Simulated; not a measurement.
# AlAu (Pm-3m): the cell at rest

Wanted: the relaxed cell of AlAu (Pm-3m).

Method: DFT LDA, scalar-relativistic, plane waves, norm-conserving pseudopotentials.

### Step 1. Set-up

It takes space group Pm-3m (No. 221, cubic). Conventional cell: a = 3.224 Å, b = 3.224 Å, c = 3.224 Å, α = 90.00°, β = 90.00°, γ = 90.00°. Nearest to Al lie 8 Au at 2.79 Å. Nearest to Au lie 8 Al at 2.79 Å. Farther neighbours are not listed.

As a file:

```cif
data_structure
_symmetry_space_group_name_H-M 'P 1'
_symmetry_Int_Tables_number 1
_cell_length_a 3.2239
_cell_length_b 3.2239
_cell_length_c 3.2239
_cell_angle_alpha 90.000
_cell_angle_beta 90.000
_cell_angle_gamma 90.000
_cell_volume 33.51
loop_
_atom_site_label
_atom_site_type_symbol
_atom_site_fract_x
_atom_site_fract_y
_atom_site_fract_z
_atom_site_occupancy
Al1 Al 0.00000 0.00000 0.00000 1
Au2 Au 0.50000 0.50000 0.50000 1
```

### Step 2. A coarse first look

First a cheap look: the gap decides the mesh and the occupations, the pressure tells how far the cell has to move.

input.yaml

```yaml
crystal:
  lattice:
    - [3.223942, 0.0, 0.0]
    - [0.0, 3.223942, 0.0]
    - [0.0, 0.0, 3.223942]
  atoms:
    - { symbol: Al, position: [0.0, 0.0, 0.0] }
    - { symbol: Au, position: [0.5, 0.5, 0.5] }
kpoints:
  mp_grid: { grid: [6, 6, 6] }
hamiltonian:
  xc: lda
  pseudopotentials: { kind: nc }
scf:
  occupations: { method: gaussian, width: 0.1 }
output:
  forces: true
  stress: true
  eigenvalues: true
```

On the command line:

```
$ dft run input.yaml --threads 4 --pin off --max-ram 7168MiB --backend cpu --events-out ev --progress --plain --runs-dir out
```

Numbers of over 12 decimals in the logs are rounded to 6 here.

What it wrote:

```text
Engine: dft, aarch64-unknown-linux-gnu
Pseudopotentials: kind: nc
Pseudopotential: Al, nc, valence charge 3, recommended cutoff 598.650497 eV (normal), Al.nc.paw (PseudoDojo's, or run here from an input of PseudoDojo's: the run reads no file of this project's for it)
[...]
--- Band table (eV; the first three rows and the last of 20) ---
  k-point 0: bands = [... 7 lower, 10.2367, 10.2367, 10.2367, 17.7253, 17.7253, 17.7253, 21.3722, 22.4096]
  k-point 1: bands = [... 7 lower, 9.9848, 9.9848, 10.2647, 15.2767, 18.4002, 18.4002, 21.9793, 22.0079]
  k-point 2: bands = [... 7 lower, 9.5472, 9.5472, 10.3214, 12.5502, 20.1098, 20.1098, 21.1662, 22.7113]
  k-point 19: bands = [... 7 lower, 11.1262, 11.1262, 14.3893, 15.8589, 15.8589, 15.8589, 16.9218, 18.5371]
[key lines of the parts left out:]
SCF converged after 8 iterations
Free energy (F): -4080.038339 eV
Fermi energy:    14.901650 eV
P = ⅓ Tr σ = -8.4983 GPa (-84.983 kbar)
```

Run time: 0.79 s. Hardware: 4 threads of Arm Neoverse V1, shared host; peak memory 0.3 GiB; 2.7 s of CPU time.

This step gave:

```yaml
pressure: -8.498 GPa
volume_per_atom: 16.75 Å³
gap_on_the_k_mesh: 0 eV
```

The coarse mesh shows no gap and a pressure of -8.5 GPa.

### Step 3. Coarse relaxation

A rough relaxation comes first, because large forces or stress need no tight tolerances yet.

Edit input.yaml of step 2 so:

```diff
@@ -19 +19,6 @@
   eigenvalues: true
+relax:
+  adjacent_minimum: "off"
+  f_tol: 0.05
+  max_steps: 80
+  cell: { stress_tol: 0.5 }
```

What it wrote:

```text
[...]
Crystal: 2 atoms, lattice volume = 33.509 Å³
Basis set: ecut = 1034.032677 eV, 2517 PW (Γ)
Bands: 15, of which v1, the nominal top of the filled ones, is band 11 counted from 1 (10 counted from 0)
Symmetry: 48 space group operations
[...]
k-points: 20 of 216
[...]
--- Relaxed structure (4 steps of the walk, 3 accepted, 1 SCFs on fresh bases) ---
  F+E_penalty+E_count = -4080.10109666 eV   max|allowed force component| = 7.387e-30 eV/Å   (the final SCF, on the basis selected at the relaxed cell)
  cell:  # Å, volume = 31.2611 Å³
    - [3.150177, 0, 0]
    - [0.0, 3.150177, 0.0]
    - [0, 0, 3.150177]
  atoms:
    - { symbol: Al, position: [0, 0, 0] }
    - { symbol: Au, position: [0.5, 0.5, 0.5] }
[key lines of the parts left out:]
SCF converged after 3 iterations
Free energy (F): -4080.101097 eV
Fermi energy:    16.518704 eV
P = ⅓ Tr σ = 0.1724 GPa (1.724 kbar)
```

Wall time 4.6 s (4 threads); peak memory 0.32 GiB; 16 s of CPU time.

The steps of the relaxation:

```tsv
step	energy less that of the first step (eV)	largest force component (eV/Å)	pressure (GPa)	volume (Å³)
1	0.0000	0.0000	-8.50	33.51
2	0.0109	0.0000	11.93	29.19
3	-0.0619	0.0000	-1.22	31.57
4	-0.0629	0.0000	0.18	31.26
5*	-0.0628	0.0000	0.17	31.26
```

Relaxation steps marked * repeat the geometry before them on a plane-wave basis chosen anew for their cell, so energy and pressure can jump there. Relaxation step 2 was tried and not accepted.

Forces are held to the 48 operations that the run works with; a distortion that breaks them can't arise in this run.

```tsv
conventional cell, symmetrised	before	after	change
a (Å)	3.224	3.150	-2.3 %
b (Å)	3.224	3.150	-2.3 %
c (Å)	3.224	3.150	-2.3 %
volume (Å³/atom)	16.75	15.63	-6.7 %
```

Final coordinates:

```cif
data_structure
_symmetry_space_group_name_H-M 'P 1'
_symmetry_Int_Tables_number 1
_cell_length_a 3.1502
_cell_length_b 3.1502
_cell_length_c 3.1502
_cell_angle_alpha 90.000
_cell_angle_beta 90.000
_cell_angle_gamma 90.000
_cell_volume 31.26
loop_
_atom_site_label
_atom_site_type_symbol
_atom_site_fract_x
_atom_site_fract_y
_atom_site_fract_z
_atom_site_occupancy
Al1 Al 0.00000 0.00000 0.00000 1
Au2 Au 0.50000 0.50000 0.50000 1
```

Numbers from this step:

| Quantity | Value |
| --- | --- |
| pressure | 0.1724 GPa |
| volume per atom | 15.63 Å³ |

In this step the volume went from 16.75 to 15.63 Å³/atom.

### Step 4. Bringing the structure to rest

The cell and atoms are relaxed, since residual forces and stress would shift the frequencies.

input.yaml

```yaml
crystal:
  lattice:
    - [3.1501768741, 0.0, 0.0]
    - [0.0, 3.1501768741, 0.0]
    - [0.0, 0.0, 3.1501768741]
  atoms:
    - { symbol: Al, position: [0.0, 0.0, 0.0] }
    - { symbol: Au, position: [0.5, 0.5, 0.5] }
kpoints:
  mp_grid: { grid: [12, 12, 12] }
hamiltonian:
  xc: lda
  pseudopotentials: { kind: nc }
scf:
  occupations: { method: gaussian, width: 0.1 }
output:
  forces: true
  stress: true
  eigenvalues: true
  write_density: true
  write_potential: true
  elf: true
  volumetric_format: npy
relax:
  adjacent_minimum: "off"
  f_tol: 0.005
  max_steps: 80
  cell: { stress_tol: 0.05 }
```

What it wrote:

```text
[...]
Crystal: 2 atoms, lattice volume = 31.261 Å³
Basis set: ecut = 1034.032677 eV, 2373 PW (Γ)
Bands: 15, of which v1, the nominal top of the filled ones, is band 11 counted from 1 (10 counted from 0)
[... 1 set-up line as in the run before ...]
[...]
k-points: 84 of 1728
[...]
SCF iter   1: F=—  HF=-4081.408689 eV  |F-HF|=—  |Δ(HF+E_count)|=         —  Δρ=1.16e-1  dr2=5.10e0  ethr=3.10e-3  ⟨swp⟩=7.3  Hψ=8299  notcnv=0
[...]
SCF iter   7: F=-4080.076691 eV  HF=-4080.076691 eV  |F-HF|=9.18e-9  |Δ(HF+E_count)|=   2.73e-8  Δρ=5.76e-6  dr2=1.05e-8  ethr=4.55e-10  ⟨swp⟩=10.4  Hψ=8497  notcnv=0
SCF 1 converged in 7 iterations: F = -4080.076691 eV  dr2 = 1.05e-8
relax step   1: F+E_penalty+E_count = -4080.07669060 eV  Δ(F+E_penalty+E_count) = +0.000e0 eV  max|allowed force component| = 3.149e-29 eV/Å  Δτ_max = 0.0000 Å  P = -0.343 GPa  Ω = 31.261 Å³  (7 SCF iters, dr2 threshold 1.00e-7 eV, accepted)
Crystal: 2 atoms, lattice volume = 31.136 Å³
[...]
SCF iter   4: F=-4080.076752 eV  HF=-4080.076752 eV  |F-HF|=6.79e-9  |Δ(HF+E_count)|=   4.80e-7  Δρ=1.45e-5  dr2=2.18e-8  ethr=9.09e-10  ⟨swp⟩=14.4  Hψ=11731  notcnv=0
SCF 2 converged in 4 iterations: F = -4080.076752 eV  dr2 = 2.18e-8
relax step   2: F+E_penalty+E_count = -4080.07675202 eV  Δ(F+E_penalty+E_count) = -6.142e-5 eV  max|allowed force component| = 1.473e-29 eV/Å  Δτ_max = 0.0000 Å  P = +0.221 GPa  Ω = 31.136 Å³  energy of the carried Pulay correction = +1.297e-5 eV  (4 SCF iters, dr2 threshold 2.00e-7 eV, accepted)
Crystal: 2 atoms, lattice volume = 31.185 Å³
[...]
SCF iter   4: F=-4080.076781 eV  HF=-4080.076781 eV  |F-HF|=1.02e-9  |Δ(HF+E_count)|=   6.46e-8  Δρ=5.12e-6  dr2=2.79e-9  ethr=5.57e-10  ⟨swp⟩=13.4  Hψ=10611  notcnv=0
SCF 3 converged in 4 iterations: F = -4080.076781 eV  dr2 = 2.79e-9
relax step   3: F+E_penalty+E_count = -4080.07678061 eV  Δ(F+E_penalty+E_count) = -2.860e-5 eV  max|allowed force component| = 4.674e-29 eV/Å  Δτ_max = 0.0000 Å  P = -0.001 GPa  Ω = 31.185 Å³  energy of the carried Pulay correction = +7.886e-6 eV  (4 SCF iters, dr2 threshold 1.23e-7 eV, accepted)
[...]
SCF iter   6: F=-4080.076773 eV  HF=-4080.076773 eV  |F-HF|=1.36e-12  |Δ(HF+E_count)|=  6.37e-12  Δρ=2.90e-8  dr2=2.20e-13  ethr=1.00e-12  ⟨swp⟩=10.2  Hψ=8044  notcnv=0
SCF 4 converged in 6 iterations: F = -4080.076773 eV  dr2 = 2.20e-13
relax step   4: F+E_penalty+E_count = -4080.07677340 eV  Δ(F+E_penalty+E_count) = +7.211e-6 eV  max|allowed force component| = 7.540e-29 eV/Å  Δτ_max = 0.0000 Å  P = -0.002 GPa  Ω = 31.185 Å³  stress off target by 1.88e-3 GPa  SCF on the basis re-selected at this cell (its energy is not comparable with the rows above)  (6 SCF iters)
[...]
SCF converged after 6 iterations
Free energy (F): -4080.076773 eV
[...]
Internal energy: -4080.073974 eV  (E = F + TS)
E sigma→0 (E₀):  -4080.075374 eV
Entropy (-TS):   -0.002800 eV (-1.400 meV/atom)
Fermi energy:    16.447226 eV
[...]
--- Stress (GPa, compression-positive) ---
       -0.001883      -0.000000      -0.000000
       -0.000000      -0.001883      -0.000000
       -0.000000      -0.000000      -0.001883
  P = ⅓ Tr σ = -0.0019 GPa (-0.019 kbar)
--- Band table (eV; the first three rows and the last of 84) ---
  k-point 0: bands = [... 7 lower, 11.4624, 11.4624, 11.4624, 19.2372, 19.2372, 19.2372, 23.6779, 24.0491]
  k-point 1: bands = [... 7 lower, 11.3820, 11.3820, 11.4711, 18.3700, 19.4273, 19.4273, 23.8791, 23.9020]
  k-point 2: bands = [... 7 lower, 11.1746, 11.1746, 11.4948, 16.7716, 19.9634, 19.9634, 23.5135, 24.0560]
  k-point 83: bands = [... 7 lower, 12.4712, 12.4712, 16.0637, 17.1508, 17.1508, 17.1508, 18.7598, 20.3094]
--- Relaxed structure (3 steps of the walk, 3 accepted, 1 SCFs on fresh bases) ---
[...]
cell:  # Å, volume = 31.1849 Å³
    - [3.147613, 0, 0]
    - [0, 3.147613, 0]
    - [0, 0, 3.147613]
  atoms:
    - { symbol: Al, position: [0, 0, 0] }
    - { symbol: Au, position: [0.500000, 0.500000, 0.500000] }
```

Wall time 12 s (4 threads); peak memory 0.41 GiB; 46 s of CPU time.

Little changed from the start: no atom moved by 0.005 Å and no cell edge by 0.1 %.

Numbers from this step:

| Quantity | Value |
| --- | --- |
| pressure | -0.001883 GPa |
| volume per atom | 15.59 Å³ |

ELF in the ac plane at fractional y = 0.500, with atoms of Au within 0.2 Å of it. It is the smooth field of the valence electrons, not physical close to the nuclei.

Values, 16 rows by 16 columns:
```
0.30 0.30 0.31 0.30 0.28 0.25 0.23 0.22 0.21 0.22 0.23 0.25 0.28 0.30 0.31 0.30
0.30 0.31 0.31 0.31 0.30 0.28 0.27 0.27 0.28 0.27 0.27 0.28 0.30 0.31 0.31 0.31
0.29 0.30 0.31 0.31 0.31 0.31 0.33 0.35 0.37 0.35 0.33 0.31 0.31 0.31 0.31 0.30
0.27 0.28 0.30 0.31 0.32 0.35 0.43 0.52 0.55 0.52 0.43 0.35 0.32 0.31 0.30 0.28
0.24 0.25 0.28 0.31 0.35 0.46 0.61 0.72 0.75 0.72 0.61 0.46 0.35 0.31 0.28 0.25
0.21 0.23 0.27 0.33 0.43 0.61 0.75 0.75 0.72 0.75 0.75 0.61 0.43 0.33 0.27 0.23
0.19 0.22 0.27 0.35 0.52 0.72 0.75 0.44 0.17 0.44 0.75 0.72 0.52 0.35 0.27 0.22
0.19 0.21 0.28 0.37 0.55 0.75 0.72 0.17 0.00 0.17 0.72 0.75 0.55 0.37 0.28 0.21
0.19 0.22 0.27 0.35 0.52 0.72 0.75 0.44 0.17 0.44 0.75 0.72 0.52 0.35 0.27 0.22
0.21 0.23 0.27 0.33 0.43 0.61 0.75 0.75 0.72 0.75 0.75 0.61 0.43 0.33 0.27 0.23
0.24 0.25 0.28 0.31 0.35 0.46 0.61 0.72 0.75 0.72 0.61 0.46 0.35 0.31 0.28 0.25
0.27 0.28 0.30 0.31 0.32 0.35 0.43 0.52 0.55 0.52 0.43 0.35 0.32 0.31 0.30 0.28
0.29 0.30 0.31 0.31 0.31 0.31 0.33 0.35 0.37 0.35 0.33 0.31 0.31 0.31 0.31 0.30
0.30 0.31 0.31 0.31 0.30 0.28 0.27 0.27 0.28 0.27 0.27 0.28 0.30 0.31 0.31 0.31
0.30 0.30 0.31 0.30 0.28 0.25 0.23 0.22 0.21 0.22 0.23 0.25 0.28 0.30 0.31 0.30
0.30 0.30 0.30 0.29 0.27 0.24 0.21 0.19 0.19 0.19 0.21 0.24 0.27 0.29 0.30 0.30
```
Columns run along a (3.1 Å), rows up along c (3.1 Å). Atoms in or near the plane, at fractional coordinates: Au at (0.50, 0.50).

Valence density in the ac plane at fractional y = 0.500, with atoms of Au within 0.2 Å of it. It is the smooth field of the valence electrons, not physical close to the nuclei.

Values in e/Å³, 16 rows by 16 columns:
```
 0  0  0  0  0  0  0  0  0  0  0  0  0  0  0  0
 0  0  0  0  0  0  0  0  0  0  0  0  0  0  0  0
 0  0  0  0  0  0  1  1  1  1  1  0  0  0  0  0
 0  0  0  0  1  1  1  2  2  2  1  1  1  0  0  0
 0  0  0  0  1  2  3  6  7  6  3  2  1  0  0  0
 0  0  0  1  1  3  7 10 11 10  7  3  1  1  0  0
 0  0  0  1  2  6 10  9  6  9 10  6  2  1  0  0
 0  0  0  1  2  7 11  6  1  6 11  7  2  1  0  0
 0  0  0  1  2  6 10  9  6  9 10  6  2  1  0  0
 0  0  0  1  1  3  7 10 11 10  7  3  1  1  0  0
 0  0  0  0  1  2  3  6  7  6  3  2  1  0  0  0
 0  0  0  0  1  1  1  2  2  2  1  1  1  0  0  0
 0  0  0  0  0  0  1  1  1  1  1  0  0  0  0  0
 0  0  0  0  0  0  0  0  0  0  0  0  0  0  0  0
 0  0  0  0  0  0  0  0  0  0  0  0  0  0  0  0
 0  0  0  0  0  0  0  0  0  0  0  0  0  0  0  0
```
Columns run along a (3.1 Å), rows up along c (3.1 Å). Atoms in or near the plane, at fractional coordinates: Au at (0.50, 0.50).

Electrostatic potential energy in the ac plane at fractional y = 0.500, with atoms of Au within 0.2 Å of it. With pseudopotentials it is smooth inside the atoms' cores, unlike the true potential.

Ten even steps from '0' (-161 eV) to '9' (17 eV):
```
9999999999999999
9999999999999999
9999999999999999
9999998888899999
9999987555789999
9999874212478999
9999852000258999
9999851000158999
9999852000258999
9999874212478999
9999987555789999
9999998888899999
9999999999999999
9999999999999999
9999999999999999
9999999999999999
```
Columns run along a (3.1 Å; values clipped at the 3rd and 97th percentile), rows up along c (3.1 Å). Atoms in or near the plane, at fractional coordinates: Au at (0.50, 0.50).

In this step the volume went from 15.63 to 15.59 Å³/atom.

### Step 5. Relaxing to small forces for the phonons

Phonons need a cell at rest on their own settings, so the relaxation is repeated with tight tolerances on forces and stress, using the mesh and the filling of the phonon run that follows.

input.yaml

```yaml
crystal:
  lattice:
    - [3.1476133278, 0.0, 0.0]
    - [0.0, 3.1476133278, 0.0]
    - [0.0, 0.0, 3.1476133278]
  atoms:
    - { symbol: Al, position: [0.0, 0.0, 0.0] }
    - { symbol: Au, position: [0.5, 0.5, 0.5] }
kpoints:
  mp_grid: { grid: [12, 12, 12] }
hamiltonian:
  xc: lda
  pseudopotentials: { kind: nc }
scf:
  occupations: { method: methfessel_paxton, width: 0.15 }
output:
  forces: true
  stress: true
  eigenvalues: true
relax:
  adjacent_minimum: "off"
  f_tol: 0.001
  max_steps: 60
  cell: { stress_tol: 0.01 }
```

What it wrote:

```text
[...]
Crystal: 2 atoms, lattice volume = 31.185 Å³
Basis set: ecut = 1034.032677 eV, 2373 PW (Γ)
Bands: 15, of which v1, the nominal top of the filled ones, is band 11 counted from 1 (10 counted from 0)
[... 1 set-up line as in the run before ...]
[...]
k-points: 84 of 1728
[...]
k-point 83: bands = [... 7 lower, 12.4781, 12.4781, 16.0712, 17.1571, 17.1571, 17.1571, 18.7690, 20.3177]
--- Relaxed structure (3 steps of the walk, 3 accepted, 1 SCFs on fresh bases) ---
[...]
cell:  # Å, volume = 31.1745 Å³
    - [3.147263, 0, 0.0]
    - [0, 3.147263, 0]
    - [0.0, 0, 3.147263]
  atoms:
    - { symbol: Al, position: [0, 0, 0] }
    - { symbol: Au, position: [0.5, 0.5, 0.5] }
[key lines of the parts left out:]
SCF converged after 5 iterations
Free energy (F): -4080.075339 eV
Fermi energy:    16.453250 eV
P = ⅓ Tr σ = -0.0001 GPa (-0.001 kbar)
```

Elapsed: 13 s, on 4 threads; peak memory 0.4 GiB; 46 s of CPU time.

Little changed from the start: no atom moved by 0.005 Å and no cell edge by 0.1 %.

This step gave:

| Quantity | Value |
| --- | --- |
| pressure | -1.05e-4 GPa |

The forces vanish by symmetry and the pressure is 0.000 GPa, within the tolerances set. The cell now holds 15.59 Å³/atom.

### Step 6. Outcome

```yaml
space_group_after_relaxation_within_0p01_a: Pm-3m
lattice_constant_a: 3.147 Å
lattice_constant_b: 3.147 Å
lattice_constant_c: 3.147 Å
volume_per_atom: 15.6 Å³
```

The forces vanish by symmetry and the pressure is 0.000 GPa, within the tolerances set. The cell now holds 15.59 Å³/atom. The relaxation keeps the symmetry of its start, so it says nothing on stability against lower symmetry. Spin-orbit coupling is left out, which can matter for the heavy elements here.

[Logs are printed without paths, hosts, clocks, repeated set-up lines and the standing remarks that a program may print on its own settings, such as how far it seeks lower states.]

[Hosts, paths, dates, database ids (printed as entryN), source tags and the programs' standing remarks are cut or masked in the printed files.]
